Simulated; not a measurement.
# SiO2 (I2_12_12_1): band gap by G0W0 on LDA, part 2 of 2

Wanted: the gap of SiO2 (I2_12_12_1) with a many-body correction, and the time that it takes.

LDA, then G0W0 on it, plane waves, PAW. Known limits of the many-body steps: finite bands, screening cutoff and k mesh; no spin-orbit coupling in G0W0.

So far. Step 3 (Bands along the symmetry lines): Over mesh and path the gap is 5.387 eV, from k = (0.000, 0.000, 0.450) to k = Γ. The least direct gap found is 5.447 eV, at k = Γ. On the 8×8×8 mesh alone the same run gives 5.390 eV, so that mesh misses an edge of LDA: 5.390 − 5.387 = +0.003 eV.

In doubt: masses and optical values from hybrid runs of this build are listed as unsure (in some of the runs), which bears on the screening that GW takes from such a start.

## (4) The quasiparticle correction

G0W0 replaces the xc potential by a self-energy built once from the orbitals of the start. Levels are corrected in the window of bands that the input names, at points of the mesh.

This step: G0W0 on LDA, plane waves, PAW; PAW set soft_1.

input.yaml

```yaml
crystal:
  lattice:
    - [-2.0577, 2.21005, 7.7862]
    - [2.0577, -2.21005, 7.7862]
    - [2.0577, 2.21005, -7.7862]
  atoms:
    - { symbol: Si, position: [0.5607868973, 0.8107868973, 0.75] }
    - { symbol: Si, position: [0.9392131027, 0.6892131027, 0.25] }
    - { symbol: Si, position: [0.8127622467, 0.0627622467, 0.75] }
    - { symbol: Si, position: [0.6872377533, 0.4372377533, 0.25] }
    - { symbol: O, position: [0.7002343136, 0.367965519, 0.8113341253] }
    - { symbol: O, position: [0.0566313938, 0.8889001883, 0.6886658747] }
    - { symbol: O, position: [0.7997656864, 0.6110998117, 0.6677312054] }
    - { symbol: O, position: [0.4433686062, 0.132034481, 0.8322687946] }
    - { symbol: O, position: [0.25, 0.5792044113, 0.3292044113] }
    - { symbol: O, position: [0.75, 0.9207955887, 0.1707955887] }
    - { symbol: O, position: [0.5629544324, 0.75, 0.3129544324] }
    - { symbol: O, position: [0.9370455676, 0.25, 0.1870455676] }
kpoints:
  mp_grid: { grid: [6, 6, 6] }
hamiltonian:
  xc: lda
  pseudopotentials: { kind: paw, paw: { folder: soft_1 }, xc_functional: pbe }
scf:
  occupations: { method: fixed }
gw:
  n_empty_bands: 776
  ecut_chi: 180.0
  qp_bands: [v4, c4]
  qp_kpoints: band_edges
  screening: { model: contour_deformation }
```

Started as:

```
> dft run input.yaml --threads 3 --pin off --max-ram 92160MiB --backend cuda --events-out ev --progress --plain --runs-dir out --devices 1 --max-vram 13GiB
```

Numbers of over 12 decimals in the logs are rounded to 6 here.

Log:

```text
GPUs: using 1 of 1 available (devices: 1).
[...]
GPU FFT provider: cuFFT
GPU libraries: cuBLAS 13.8.2, cuFFT 12.4.0, cuSOLVER 12.3.4
Crystal: 12 atoms, lattice volume = 141.635 Å³
Basis set: ecut = 420 eV, 2739 PW (Γ)
Bands: 44, of which v1, the nominal top of the filled ones, is band 32 counted from 1 (31 counted from 0)
Symmetry: 4 space group operations
[...]
k-points: 46 of 216 (time reversal used)
[...]
GPU buffer pool allocated for 216000 grid points (all kernels)
[...]
SCF iter   1: F=—  HF=-6894.860999 eV  |F-HF|=—  |Δ(HF+E_count)|=         —  Δρ=1.24e-1  dr2=1.94e1  ethr=3.10e-3  ⟨swp⟩=5.0  Hψ=8569  notcnv=0  defer=376
[...]
SCF iter   9: F=-6889.045684 eV  HF=-6889.045684 eV  |F-HF|=2.27e-8  |Δ(HF+E_count)|=   1.23e-7  Δρ=6.91e-6  dr2=5.76e-8  ethr=1.56e-10  ⟨swp⟩=15.5  Hψ=12126  notcnv=0
SCF 1 converged in 9 iterations: F = -6889.045684 eV  dr2 = 5.76e-8
[...]
NSCF: frozen V_eff on 46 k-points, pencils in batches of 32, up to order 176
the band table was solved once the SCF had ended and its energy, with any forces and stress, was formed, with the checks that follow a solve (9034 applications of the Hamiltonian). They found nothing against the state; the energy, forces and stress were not computed again (output.eigenvalues in the input reference)
[...]
G₀W₀ screening: q 1/46
[... further progress lines ...]
[...]
SCF converged after 9 iterations
Free energy (F): -6889.045684 eV
[...]
Internal energy: -6889.045684 eV  (E = F + TS)
E sigma→0 (E₀):  -6889.045684 eV
Fermi energy:    2.735113 eV
[...]
--- Band table (eV; the first three rows and the last of 46) ---
  k-point 0: bands = [... 28 lower, 2.3663, 2.5432, 2.5802, 2.6885, 8.1358, 10.2741, 10.3624, 11.1313, ... 8 higher]
  k-point 1: bands = [... 28 lower, 2.2810, 2.4844, 2.5789, 2.6584, 8.9392, 10.5445, 10.8613, 11.3079, ... 8 higher]
  k-point 2: bands = [... 28 lower, 2.3782, 2.4088, 2.6387, 2.7139, 10.5106, 10.9491, 11.3642, 11.9333, ... 8 higher]
  k-point 45: bands = [... 28 lower, 2.3862, 2.5371, 2.5579, 2.7086, 8.9631, 9.6903, 10.1046, 10.5727, ... 8 higher]
--- G₀W₀: contour deformation, 6 samples at zero and on the imaginary axis and 3 off it, 216 q-points, 776 empty bands' worth ---
  eigenvalues of the whole cell's RPA ε∞ on this k-mesh (on a slab, of 1 + 4πα/V) = 2.3235, 2.5844, 2.6452; static W/v taken at q = 0 is 0.405662
  gw.qp_kpoints: band_edges: 46 of 46 stored k-points solved, in 1 pass; an edge of the gap read off the rows below is read off those points alone
    ik  band        ε_KS         Σx   Σc(E_QP)       V_xc       Z   E_QP_lin       E_QP  E_QP is
     0    29      2.3663   -26.2373     4.1902   -20.3507  0.7961     0.6431     0.6699  root
     0    30      2.5432   -26.4010     4.1553   -20.5535  0.7981     0.8255     0.8510  root
     0    31      2.5802   -26.5487     4.2121   -20.6773  0.7955     0.8957     0.9210  root
     0    32      2.6885   -26.5618     4.1450   -20.7644  0.7970     1.0118     1.0361  root
     0    33      8.1358    -8.9642    -3.7114   -14.1852  0.8548     9.6574     9.6454  root
     0    34     10.2741    -6.1751    -3.9524   -11.7260  0.8577    11.8878    11.8726  root
     0    35     10.3624    -8.2888    -4.0685   -14.1782  0.8426    12.2057    12.1834  root
     0    36     11.1313    -8.3427    -4.0162   -14.0630  0.8461    12.8544    12.8354  root
     1    29      2.2810   -26.2574     4.1843   -20.3830  0.7958     0.5642     0.5909  root
     1    30      2.4844   -26.3825     4.1522   -20.5386  0.7980     0.7672     0.7927  root
     1    31      2.5789   -26.4381     4.2041   -20.5645  0.7959     0.8839     0.9095  root
     1    32      2.6584   -26.5454     4.1630   -20.7245  0.7967     0.9758     1.0005  root
     1    33      8.9392    -9.5742    -3.7765   -14.9572  0.8489    10.5602    10.5457  root
     1    34     10.5445    -8.3580    -4.1502   -14.3567  0.8419    12.4164    12.3929  root
     1    35     10.8613    -6.6628    -4.0516   -12.3905  0.8526    12.5553    12.5374  root
     1    36     11.3079    -7.6291    -4.1550   -13.5298  0.8474    13.0742    13.0536  root
     2    29      2.3782   -26.3110     4.1380   -20.5032  0.7966     0.6830     0.7085  root
     2    30      2.4088   -26.4697     4.1678   -20.6135  0.7973     0.6948     0.7204  root
     2    31      2.6387   -26.6347     4.1846   -20.7901  0.7963     0.9540     0.9789  root
     2    32      2.7139   -26.6855     4.1869   -20.8505  0.7962     1.0414     1.0658  root
     2    33     10.5106    -9.8161    -4.0567   -15.6891  0.8394    12.3491    12.3269  root
     2    34     10.9491    -9.0162    -4.3558   -15.2988  0.8406    12.9022    12.8759  root
     2    35     11.3642    -8.2860    -4.3179   -14.4543  0.8457    13.2384    13.2146  root
     2    36     11.9333    -7.6063    -4.3561   -13.8213  0.8424    13.8176    13.7922  root
     3    29      2.4256   -26.5188     4.1634   -20.6812  0.7964     0.7260     0.7515  root
     3    30      2.5358   -26.7163     4.1594   -20.8944  0.7970     0.8487     0.8733  root
     3    31      2.6970   -26.6710     4.1583   -20.8703  0.7966     1.0307     1.0548  root
     3    32      2.7351   -26.7554     4.1750   -20.9416  0.7962     1.0724     1.0964  root
     3    33     11.0257    -8.8331    -4.3466   -15.0842  0.8442    12.9553    12.9302  root
     3    34     11.0701    -8.6326    -4.3268   -14.8440  0.8445    12.9795    12.9548  root
     3    35     11.9928    -9.6942    -4.5260   -16.2282  0.8326    14.0328    14.0008  root
     3    36     12.1135    -8.9129    -4.4265   -15.2678  0.8323    14.0721    14.0418  root
     4    29      2.2561   -26.2258     4.1838   -20.3524  0.7957     0.5398     0.5665  root
     4    30      2.4898   -26.3214     4.1464   -20.4801  0.7982     0.7692     0.7948  root
     4    31      2.5882   -26.4185     4.2031   -20.5448  0.7960     0.8921     0.9177  root
     4    32      2.6512   -26.5146     4.1628   -20.6922  0.7968     0.9668     0.9915  root
     4    33      8.6579    -9.3721    -3.7213   -14.6519  0.8512    10.2296    10.2164  root
     4    34     10.4568    -8.1296    -4.1146   -14.0660  0.8435    12.3010    12.2786  root
     4    35     10.6673    -6.5009    -4.0071   -12.1482  0.8544    12.3243    12.3076  root
     4    36     11.0608    -7.6514    -4.0819   -13.4625  0.8484    12.8095    12.7899  root
[...]
44    33     10.1858    -9.3944    -3.9778   -15.0945  0.8430    11.9273    11.9079  root
    44    34     10.4156    -9.2541    -4.1737   -15.2662  0.8440    12.2758    12.2539  root
    44    35     10.7717    -6.9923    -4.0058   -12.6470  0.8522    12.4379    12.4206  root
    44    36     11.2596    -8.2354    -4.1535   -14.1741  0.8429    13.0671    13.0449  root
    45    29      2.3862   -26.3611     4.1750   -20.4950  0.7968     0.6690     0.6951  root
    45    30      2.5371   -26.4148     4.2107   -20.5168  0.7962     0.8236     0.8498  root
    45    31      2.5579   -26.3021     4.1439   -20.4871  0.7968     0.8615     0.8869  root
    45    32      2.7086   -26.6624     4.1542   -20.8635  0.7972     1.0401     1.0640  root
    45    33      8.9631    -9.3740    -3.7426   -14.7124  0.8484    10.5735    10.5589  root
    45    34      9.6903    -9.4955    -3.8091   -14.9203  0.8487    11.3209    11.3059  root
    45    35     10.1046    -8.3680    -3.9597   -14.1147  0.8446    11.9120    11.8916  root
    45    36     10.5727    -7.1905    -3.9560   -12.8433  0.8521    12.2870    12.2695  root
```

Wall time 16 min (1 × NVIDIA H100 80GB HBM3 (shared by 6 runs) with 3 threads of AMD EPYC 7R13 (Zen 3), shared host); peak memory 8.4 GiB; 30 min of CPU time.

This step gave:

- bands summed: 808
- RPA ε∞ on this mesh (eigenvalues): 2.324, 2.584, 2.645
- plane waves in the screening matrix: 773
- q-points in the mesh: 216
- G0W0 gap over the corrected points: 8.549 eV
- k of the valence top: 0, 0, -0.5
- k of the conduction bottom: 0, 0, 0
- starting gap on the mesh: 5.401 eV
- Z at the valence top: 0.7962
- Z at the conduction bottom: 0.8548
- least direct G0W0 gap over the corrected points: 8.609 eV

Over all 46 irreducible mesh points the G0W0 gap is 8.549 eV, from k = (0.000, 0.000, -0.500) to k = Γ. The LDA gap of this run on the mesh is 5.401 eV. The two states that bound the G0W0 gap lie that far apart at the start, so the correction of the gap is 8.549 − 5.401 = +3.148 eV. The start of this run differs from the step before in mesh (8×8×8 and 6×6×6).

Labels follow the order of the start: v1 is the top filled band, c1 the lowest empty one; levels that stay degenerate share a row, the window can cut a multiplet, doubted levels are not marked in this list, bands outside the window were not corrected, and the list may be a part of the corrected levels. The levels before and after the correction (eV, zero at the valence-band top of each column):

```csv
,conduction bottom,valence top
Kohn-Sham,5.40,0.00
G0W0,8.55,0.00
```

```csv
,level,occupation,energy (eV)
Kohn-Sham,Γ v3,2,-0.192
Kohn-Sham,Γ v2,2,-0.155
Kohn-Sham,Γ v1,2,-0.047
Kohn-Sham,Γ c1,0,5.401
Kohn-Sham,Γ c2,0,7.539
Kohn-Sham,Γ c3,0,7.627
Kohn-Sham,(0 0 -0.5) v3,2,-0.199
Kohn-Sham,(0 0 -0.5) v2,2,-0.038
Kohn-Sham,(0 0 -0.5) v1,2,0.000
Kohn-Sham,(0 0 -0.5) c1,0,8.291
Kohn-Sham,(0 0 -0.5) c2,0,8.335
Kohn-Sham,(0 0 -0.5) c3,0,9.258
G0W0,Γ v3,2,-0.245
G0W0,Γ v2,2,-0.175
G0W0,Γ v1,2,-0.060
G0W0,Γ c1,0,8.549
G0W0,Γ c2,0,10.776
G0W0,Γ c3,0,11.087
G0W0,(0 0 -0.5) v3,2,-0.223
G0W0,(0 0 -0.5) v2,2,-0.042
G0W0,(0 0 -0.5) v1,2,0.000
G0W0,(0 0 -0.5) c1,0,11.834
G0W0,(0 0 -0.5) c2,0,11.858
G0W0,(0 0 -0.5) c3,0,12.905
```

The parts of the quasiparticle energy for the two states that bound the G0W0 gap, in eV on the run's own scale (QP = start + Σx + Σc − Vxc, with Σc at the quasiparticle energy):

```csv
edge,k,band,start,Σx,Σc,Vxc,Z,QP
valence top,"(0.000, 0.000, -0.500)",32,2.735,−26.755,4.175,−20.942,0.796,1.096
conduction bottom,Γ,33,8.136,−8.964,−3.711,−14.185,0.855,9.645
```

## (5) The runs together

Each gap is the least one over the points named; times are wall times on shared hosts, not benchmarks. A G0W0 time includes the run's own self-consistent start. Rows marked * are further runs, not shown as steps, whose inputs differ from the G0W0 step on the same start in the columns given; solver thresholds can differ too.

```csv
level,mesh,"files, cutoff","bands summed, screening",points,gap (eV),valence top,conduction bottom,least direct gap (eV),time
LDA,8×8×8,"soft_1 PAW, 420 eV",-,mesh and path,5.387,"(0.000, 0.000, 0.450)",Γ,5.447,15 s
G0W0@LDA*,6×6×6,"soft_1 PAW, 420 eV","159, 54 eV",all 46 irreducible mesh points,8.265,"(0.000, 0.000, -0.500)",Γ,8.332,2.5 min
G0W0@LDA*,6×6×6,"soft_1 PAW, 420 eV","392, 108 eV",all 46 irreducible mesh points,8.371,"(0.000, 0.000, -0.500)",Γ,8.433,5.6 min
G0W0@LDA,6×6×6,"soft_1 PAW, 420 eV","808, 180 eV",all 46 irreducible mesh points,8.549,"(0.000, 0.000, -0.500)",Γ,8.609,16 min
G0W0@LDA*,4×4×4,"soft_1 PAW, 420 eV","392, 108 eV",all 18 irreducible mesh points,8.375,"(0.000, 0.000, -0.500)",Γ,8.437,46 s
```

## (6) Summary of results

```json
{"LDA gap over mesh and path": "5.387 eV, from k = (0.000, 0.000, 0.450) to k = Γ", "G0W0@LDA gap over all 46 irreducible mesh points": "8.549 eV, from k = (0.000, 0.000, -0.500) to k = Γ", "GW settings": "6×6×6 mesh, 776 empty bands, screening to 180 eV, PAW set soft_1 files", "known limits": "finite bands, screening cutoff and k mesh; no spin-orbit coupling in G0W0"}
```

In words: Over all 46 irreducible mesh points the G0W0 gap is 8.549 eV, from k = (0.000, 0.000, -0.500) to k = Γ. The LDA gap of this run on the mesh is 5.401 eV. The two states that bound the G0W0 gap lie that far apart at the start, so the correction of the gap is 8.549 − 5.401 = +3.148 eV. The valence state moves by 1.096 − 2.735 = −1.639 eV and the conduction state by 9.645 − 8.136 = +1.509 eV, on the run's own scale; with 159 bands the edge states move by −1.168 and +1.696 eV, so the split between the edges depends on the bands and cutoff. Over mesh and path, LDA puts the valence top at k = (0.000, 0.000, 0.450), where no G0W0 correction was computed. The G0W0 gap over the whole zone is therefore not known from this run; at its settings it can only be equal to or under the 8.549 eV found, and no correction is carried over from another point. For the start itself the gap is 5.387 eV over mesh and path and 5.401 eV on the mesh of the G0W0 run, in runs that differ in mesh (8×8×8 and 6×6×6). From 159 bands and 54 eV to 808 bands and 180 eV the gap moves by 8.549 − 8.265 = +0.284 eV (rung by rung 8.265, 8.371, 8.549 eV); bands and screening cutoff rise together, so their parts are not told apart. A line in one over the bands through the two highest rungs gives 8.549 + (8.549 − 8.371) × 392 / (808 − 392) = 8.717 eV, and through the pair below 8.371 + (8.371 − 8.265) × 159 / (392 − 159) = 8.443 eV. The two differ by 0.274 eV, not under the 0.030 eV asked, so the law does not hold well over these rungs and the limit is not known. With the 4×4×4 mesh in place of the 6×6×6 mesh and all else as in the G0W0@LDA row with 392 bands, the gap differs by 8.375 − 8.371 = +0.004 eV, and that of the start by 5.401 − 5.401 = +0.000 eV. G0W0 on other starts in this series, not shown as steps and not all at these settings: 9.235 eV on HSE06 (6×6×6, soft_1 PAW, 392 bands, 108 eV). The G0W0 runs are scalar-relativistic. G0W0 is shown with one set of atomic data (soft_1 PAW), so the error from the files is not known here.

[Paths, hosts, dates, memory and timing lines, banners, echoed tables and standing remarks are left out of the program output.]

[Logs are printed without paths, hosts, clocks, repeated set-up lines and the standing remarks that a program may print on its own settings, such as how far it seeks lower states.]

[Runs of the session that timed out or met a known fault of the program may be left out.]

[Cells called generated may have been cut or substituted from an entry of the Crystallography Open Database or the Materials Project.]

[Hosts, paths, dates, database ids (printed as entryN), source tags and the programs' standing remarks are cut or masked in the printed files.]

[Where an RPA ε∞ is given, it is that of the G0W0 mesh and is not shown converged in it. Names of k-points follow the symmetry that the program found, which can be lower than the space group named. Band edges on a path are those of the sampled points; other points can move an edge, and change direct to indirect where valleys lie close.]

[Hybrid gaps are those of their k-mesh and are not shown converged in it.]
